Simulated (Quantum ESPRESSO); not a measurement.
# Simulated XPS, UPS and emission spectra of TlBr, part 11 of 17

Aim: the valence spectrum of TlBr from He I to hard X-rays, and which orbitals make each feature.

Quantum ESPRESSO 7.5; DFT, PBE, plane waves, ultrasoft GBRV pseudopotentials, scalar-relativistic (the session's first sound run).

So far. Step 6 (With spin–orbit coupling: self-consistent run): The run ends at a pressure of 1.04 GPa. Step 10 (A coarser DOS mesh: self-consistent run): The run ends at a pressure of 0.52 GPa.

### Step 12. Projected DOS and spectra

projwfc.x splits the states by atom and shell, which the spectra need, since each shell has its own cross section.

projwfc.in

```
&projwfc
  prefix = 'pes'
  outdir = './tmp'
  filpdos = 'pes'
  ngauss = 0
  degauss = 0.00735
  DeltaE = 0.05
  Emin = -30.12
  Emax = 17.88
/
```

The run is started by

```bash
$ OMP_NUM_THREADS=1 mpirun -n 4 projwfc.x -nk 4 -in projwfc.in > projwfc.out
```

What it wrote:

```text
[banner, memory and clock lines left out]
Program PROJWFC v.7.5 starts

          URL

     ./tmp/pes.save/

     IMPORTANT: XC functional enforced from input :
     Exchange-correlation= PBE
                           (   1   4   3   4   0   0   0)
     Any further DFT definition will be discarded
     Please, verify this is what you really want

     G-vector sticks info

     Check: negative core charge=   -0.000005

     negative rho (up, down):  5.197E-02 0.000E+00

     Gaussian broadening (read from input): ngauss,degauss=   0    0.007350

     Calling projwave ....

  Problem Sizes
  natomwfc =           13
  nbnd     =           18
  nkstot   =           10
  npwx     =         1856
  nkb      =           36

     Atomic states used for projection
     (read from pseudopotential files):

     state #   1: atom   1 (Tl ), wfc  1 (l=2 m= 1)
     state #   2: atom   1 (Tl ), wfc  1 (l=2 m= 2)
     state #   3: atom   1 (Tl ), wfc  1 (l=2 m= 3)
     state #   4: atom   1 (Tl ), wfc  1 (l=2 m= 4)
     state #   5: atom   1 (Tl ), wfc  1 (l=2 m= 5)
     state #   6: atom   1 (Tl ), wfc  2 (l=0 m= 1)
     state #   7: atom   1 (Tl ), wfc  3 (l=1 m= 1)
     state #   8: atom   1 (Tl ), wfc  3 (l=1 m= 2)
     state #   9: atom   1 (Tl ), wfc  3 (l=1 m= 3)
     state #  10: atom   2 (Br ), wfc  1 (l=0 m= 1)
     state #  11: atom   2 (Br ), wfc  2 (l=1 m= 1)
     state #  12: atom   2 (Br ), wfc  2 (l=1 m= 2)
     state #  13: atom   2 (Br ), wfc  2 (l=1 m= 3)

 k =   0.0000000000  0.0000000000  0.0000000000
==== e(   1) =    -8.44587 eV ====
     psi = 0.922*[#  10]+0.078*[#   6]
    |psi|^2 = 1.000
==== e(   2) =    -4.81544 eV ====
     psi = 0.500*[#   1]+0.500*[#   4]
    |psi|^2 = 1.000
==== e(   3) =    -4.81544 eV ====
     psi = 0.500*[#   1]+0.500*[#   4]
    |psi|^2 = 1.000
==== e(   4) =    -4.63875 eV ====
     psi = 0.333*[#   2]+0.333*[#   3]+0.333*[#   5]
    |psi|^2 = 1.000
==== e(   5) =    -4.63875 eV ====
     psi = 0.333*[#   2]+0.333*[#   3]+0.333*[#   5]
    |psi|^2 = 1.000
==== e(   6) =    -4.63875 eV ====
     psi = 0.333*[#   2]+0.333*[#   3]+0.333*[#   5]
    |psi|^2 = 1.000
==== e(   7) =     0.63653 eV ====
     psi = 0.921*[#   6]+0.078*[#  10]
    |psi|^2 = 1.000
==== e(   8) =     3.98721 eV ====
     psi = 0.305*[#  11]+0.305*[#  12]+0.305*[#  13]+0.028*[#   7]+0.028*[#   8]
          +0.028*[#   9]
    |psi|^2 = 0.999
==== e(   9) =     3.98721 eV ====
     psi = 0.305*[#  11]+0.305*[#  12]+0.305*[#  13]+0.028*[#   7]+0.028*[#   8]
          +0.028*[#   9]
    |psi|^2 = 0.999
==== e(  10) =     3.98721 eV ====
     psi = 0.305*[#  11]+0.305*[#  12]+0.305*[#  13]+0.028*[#   7]+0.028*[#   8]
          +0.028*[#   9]
    |psi|^2 = 0.999
==== e(  11) =    12.31798 eV ====

    |psi|^2 = 0.000
==== e(  12) =    12.31798 eV ====

    |psi|^2 = 0.000
==== e(  13) =    12.51712 eV ====
     psi = 0.304*[#   7]+0.304*[#   8]+0.304*[#   9]+0.028*[#  11]+0.028*[#  12]
          +0.028*[#  13]
    |psi|^2 = 0.995
==== e(  14) =    12.51712 eV ====
     psi = 0.304*[#   7]+0.304*[#   8]+0.304*[#   9]+0.028*[#  11]+0.028*[#  12]
          +0.028*[#  13]
    |psi|^2 = 0.995
==== e(  15) =    12.51712 eV ====
     psi = 0.304*[#   7]+0.304*[#   8]+0.304*[#   9]+0.028*[#  11]+0.028*[#  12]
          +0.028*[#  13]
    |psi|^2 = 0.995
==== e(  16) =    16.44570 eV ====

    |psi|^2 = 0.001
[...]
k =   0.0000000000  0.0000000000  0.2500000000
[...]
psi = 0.856*[#  10]+0.040*[#   7]+0.040*[#   8]+0.040*[#   9]+0.023*[#   6]

[...]
psi = 0.500*[#   1]+0.500*[#   4]
[...]
psi = 0.498*[#   1]+0.498*[#   4]+0.001*[#   6]
[...]
psi = 0.333*[#   2]+0.333*[#   3]+0.333*[#   5]
[...]
psi = 0.333*[#   2]+0.333*[#   3]+0.333*[#   5]
[...]
psi = 0.333*[#   2]+0.333*[#   3]+0.333*[#   5]
[...]
psi = 0.742*[#   6]+0.065*[#  11]+0.065*[#  12]+0.065*[#  13]+0.044*[#  10]
          +0.005*[#   7]+0.005*[#   8]+0.005*[#   9]
[...]
psi = 0.316*[#  11]+0.316*[#  12]+0.316*[#  13]+0.016*[#   7]+0.016*[#   8]
          +0.016*[#   9]
[...]
psi = 0.316*[#  11]+0.316*[#  12]+0.316*[#  13]+0.016*[#   7]+0.016*[#   8]
          +0.016*[#   9]
[...]
psi = 0.238*[#  11]+0.238*[#  12]+0.238*[#  13]+0.116*[#   6]+0.047*[#   7]
          +0.047*[#   8]+0.047*[#   9]+0.024*[#  10]
[...]
psi = 0.230*[#   7]+0.230*[#   8]+0.230*[#   9]+0.115*[#   6]+0.071*[#  10]
          +0.029*[#  11]+0.029*[#  12]+0.029*[#  13]
[...]
psi = 0.303*[#   7]+0.303*[#   8]+0.303*[#   9]+0.015*[#  11]+0.015*[#  12]
          +0.015*[#  13]
[...]
psi = 0.303*[#   7]+0.303*[#   8]+0.303*[#   9]+0.015*[#  11]+0.015*[#  12]
          +0.015*[#  13]
[...]
psi = 0.009*[#   7]+0.009*[#   8]+0.009*[#   9]+0.003*[#  10]+0.001*[#   6]

[...]
psi = 0.010*[#   7]+0.010*[#   8]+0.010*[#   9]
[...]
psi = 0.010*[#   7]+0.010*[#   8]+0.010*[#   9]
[...]
k =   0.0000000000  0.0000000000 -0.5000000000
[...]
psi = 0.837*[#  10]+0.054*[#   7]+0.054*[#   8]+0.054*[#   9]
[...]
psi = 0.500*[#   1]+0.500*[#   4]
[...]
psi = 0.332*[#   2]+0.332*[#   3]+0.332*[#   5]+0.001*[#  11]+0.001*[#  12]
          +0.001*[#  13]
[...]
+0.001*[#  13]
[...]
+0.001*[#  13]
[...]
psi = 0.333*[#   2]+0.333*[#   3]+0.333*[#   5]
[...]
+0.004*[#   4]
[...]
+0.001*[#   5]
[...]
+0.001*[#   5]
[...]
psi = 0.329*[#   6]+0.223*[#  11]+0.223*[#  12]+0.223*[#  13]
[...]
psi = 0.274*[#   7]+0.274*[#   8]+0.274*[#   9]+0.159*[#  10]
[...]
psi = 0.311*[#   7]+0.311*[#   8]+0.311*[#   9]
[...]
psi = 0.311*[#   7]+0.311*[#   8]+0.311*[#   9]
[...]
k =   0.0000000000  0.2500000000  0.2500000000
[...]
+0.002*[#   2]+0.002*[#   3]+0.002*[#   5]
[...]
psi = 0.498*[#   1]+0.498*[#   4]
[...]
psi = 0.333*[#   2]+0.333*[#   3]+0.333*[#   5]
[...]
psi = 0.333*[#   2]+0.333*[#   3]+0.333*[#   5]
[...]
+0.025*[#   7]+0.025*[#   8]+0.025*[#   9]
[...]
+0.067*[#   9]+0.001*[#   1]+0.001*[#   4]
[...]
psi = 0.260*[#  11]+0.260*[#  12]+0.260*[#  13]+0.213*[#   6]
[...]
+0.005*[#  11]+0.005*[#  12]+0.005*[#  13]
[...]
psi = 0.005*[#   7]+0.005*[#   8]+0.005*[#   9]
[...]
psi = 0.001*[#   7]+0.001*[#   8]+0.001*[#   9]+0.001*[#   6]
[...]
k =   0.0000000000  0.2500000000 -0.5000000000
[...]
+0.004*[#   3]+0.004*[#   5]
[...]
psi = 0.499*[#   1]+0.499*[#   4]+0.001*[#   6]
[...]
psi = 0.329*[#   2]+0.329*[#   3]+0.329*[#   5]+0.011*[#  10]
[...]
+0.033*[#   8]+0.033*[#   9]+0.002*[#   1]+0.002*[#   4]
[...]
+0.067*[#   9]+0.022*[#  10]
[...]
+0.027*[#   8]+0.027*[#   9]
[...]
+0.072*[#  12]+0.072*[#  13]
[...]
+0.056*[#  13]+0.006*[#   6]
[...]
+0.002*[#  12]+0.002*[#  13]
[...]
k =   0.0000000000 -0.5000000000 -0.5000000000
[...]
psi = 0.974*[#  10]+0.008*[#   2]+0.008*[#   3]+0.008*[#   5]
[...]
psi = 0.325*[#   2]+0.325*[#   3]+0.325*[#   5]+0.025*[#  10]
[...]
psi = 0.500*[#   1]+0.500*[#   4]
[...]
psi = 0.004*[#   6]
[...]
k =   0.2500000000  0.2500000000  0.2500000000
[...]
+0.003*[#   2]+0.003*[#   3]+0.003*[#   5]
[...]
psi = 0.330*[#   2]+0.330*[#   3]+0.330*[#   5]+0.008*[#  10]
[...]
+0.044*[#   8]+0.044*[#   9]+0.031*[#  10]
[...]
+0.043*[#   9]+0.001*[#   2]+0.001*[#   3]+0.001*[#   5]
[...]
+0.043*[#   9]+0.001*[#   2]+0.001*[#   3]+0.001*[#   5]
[...]
+0.006*[#   8]+0.006*[#   9]+0.001*[#  10]
[...]
+0.034*[#  11]+0.034*[#  12]+0.034*[#  13]
[...]
psi = 0.003*[#   6]
[...]
k =   0.2500000000  0.2500000000 -0.5000000000
[...]
+0.004*[#   3]+0.004*[#   5]
[...]
psi = 0.500*[#   1]+0.500*[#   4]
[...]
+0.001*[#  11]+0.001*[#  12]+0.001*[#  13]
[...]
psi = 0.329*[#   2]+0.329*[#   3]+0.329*[#   5]+0.013*[#  10]
[...]
+0.050*[#   8]+0.050*[#   9]+0.001*[#   1]+0.001*[#   4]
[...]
+0.075*[#   9]+0.017*[#  10]
[...]
+0.013*[#   8]+0.013*[#   9]
[...]
+0.079*[#  13]+0.037*[#  10]
[...]
+0.046*[#  12]+0.046*[#  13]
[...]
+0.001*[#  12]+0.001*[#  13]
[...]
k =   0.2500000000 -0.5000000000 -0.5000000000
[...]
psi = 0.984*[#  10]+0.005*[#   2]+0.005*[#   3]+0.005*[#   5]
[...]
+0.002*[#  12]+0.002*[#  13]
[...]
psi = 0.499*[#   1]+0.499*[#   4]
[...]
psi = 0.500*[#   1]+0.500*[#   4]
[...]
psi = 0.943*[#   6]+0.018*[#   7]+0.018*[#   8]+0.018*[#   9]
[...]
+0.068*[#   9]+0.002*[#   2]+0.002*[#   3]+0.002*[#   5]
[...]
+0.068*[#   9]+0.002*[#   2]+0.002*[#   3]+0.002*[#   5]
[...]
psi = 0.307*[#   7]+0.307*[#   8]+0.307*[#   9]+0.056*[#   6]
[...]
psi = 0.002*[#  11]+0.002*[#  12]+0.002*[#  13]
[...]
psi = 0.012*[#   7]+0.012*[#   8]+0.012*[#   9]+0.005*[#  11]+0.005*[#  12]
          +0.005*[#  13]
[...]
psi = 0.012*[#   7]+0.012*[#   8]+0.012*[#   9]+0.005*[#  11]+0.005*[#  12]
          +0.005*[#  13]
[...]
psi = 0.007*[#   7]+0.007*[#   8]+0.007*[#   9]
[...]
k =  -0.5000000000 -0.5000000000 -0.5000000000
[...]
psi = 0.999*[#  10]
[...]
psi = 0.330*[#   2]+0.330*[#   3]+0.330*[#   5]+0.004*[#  11]+0.004*[#  12]
          +0.004*[#  13]
[...]
psi = 0.330*[#   2]+0.330*[#   3]+0.330*[#   5]+0.004*[#  11]+0.004*[#  12]
          +0.004*[#  13]
[...]
psi = 0.330*[#   2]+0.330*[#   3]+0.330*[#   5]+0.004*[#  11]+0.004*[#  12]
          +0.004*[#  13]
[...]
psi = 0.500*[#   1]+0.500*[#   4]
[...]
psi = 0.500*[#   1]+0.500*[#   4]
[...]
psi = 1.000*[#   6]
[...]
psi = 0.328*[#  11]+0.328*[#  12]+0.328*[#  13]+0.004*[#   2]+0.004*[#   3]
          +0.004*[#   5]
[...]
psi = 0.328*[#  11]+0.328*[#  12]+0.328*[#  13]+0.004*[#   2]+0.004*[#   3]
          +0.004*[#   5]
[...]
psi = 0.328*[#  11]+0.328*[#  12]+0.328*[#  13]+0.004*[#   2]+0.004*[#   3]
          +0.004*[#   5]
[...]
==== e(  11) =     7.43414 eV ====
     psi = 0.330*[#   7]+0.330*[#   8]+0.330*[#   9]
    |psi|^2 = 0.990
==== e(  12) =     7.43414 eV ====
     psi = 0.330*[#   7]+0.330*[#   8]+0.330*[#   9]
    |psi|^2 = 0.990
==== e(  13) =     7.43414 eV ====
     psi = 0.330*[#   7]+0.330*[#   8]+0.330*[#   9]
    |psi|^2 = 0.990
==== e(  14) =    18.11876 eV ====
     psi = 0.002*[#  11]+0.002*[#  12]+0.002*[#  13]
    |psi|^2 = 0.005
==== e(  15) =    18.11876 eV ====
     psi = 0.002*[#  11]+0.002*[#  12]+0.002*[#  13]
    |psi|^2 = 0.005
==== e(  16) =    18.11876 eV ====
     psi = 0.002*[#  11]+0.002*[#  12]+0.002*[#  13]
    |psi|^2 = 0.005
==== e(  17) =    21.56698 eV ====

    |psi|^2 = 0.001
==== e(  18) =    22.13477 eV ====

    |psi|^2 = 0.000

Lowdin Charges:

     Atom #   1: total charge =  12.7659, s =  1.8925,
     Atom #   1: total charge =  12.7659, p =  0.8773, pz=  0.2924, px=  0.2924, py=  0.2924,
     Atom #   1: total charge =  12.7659, d =  9.9961, dz2=  1.9989, dxz=  1.9995, dyz=  1.9995, dx2-y2=  1.9989, dxy=  1.9995,
     Atom #   2: total charge =   7.2114, s =  1.8773,
     Atom #   2: total charge =   7.2114, p =  5.3341, pz=  1.7780, px=  1.7780, py=  1.7780,
     Atom #   2: total charge =   7.2114, d =  0.0000, dz2=  0.0000, dxz=  0.0000, dyz=  0.0000, dx2-y2=  0.0000, dxy=  0.0000,
     Spilling Parameter:   0.0011
```

The job ended after 1.1 s (4 MPI ranks of Arm Neoverse V1, shared host).

This step gave:

| Property | Result |
| --- | --- |
| gap from the DOS mesh | 1.863 eV |
| share of occupied states in no projected shell | 0.0011 of the occupied states in the window |

[end of part 11 of 17]

[Logs are printed without paths, hosts, clocks, repeated set-up lines and the standing remarks that a program may print on its own settings, such as how far it seeks lower states.]

[Hosts, paths, dates, database ids (printed as entryN), source tags and the programs' standing remarks are cut or masked in the printed files.]

[Maps of the electrostatic potential energy from the unnamed code leave out the sawtooth potential of an applied field or a dipole correction, so their vacuum need not be flat; work functions include it.]

[Peak lists hold at most the 14 tallest peaks of each spectrum; further lines can be left out.]
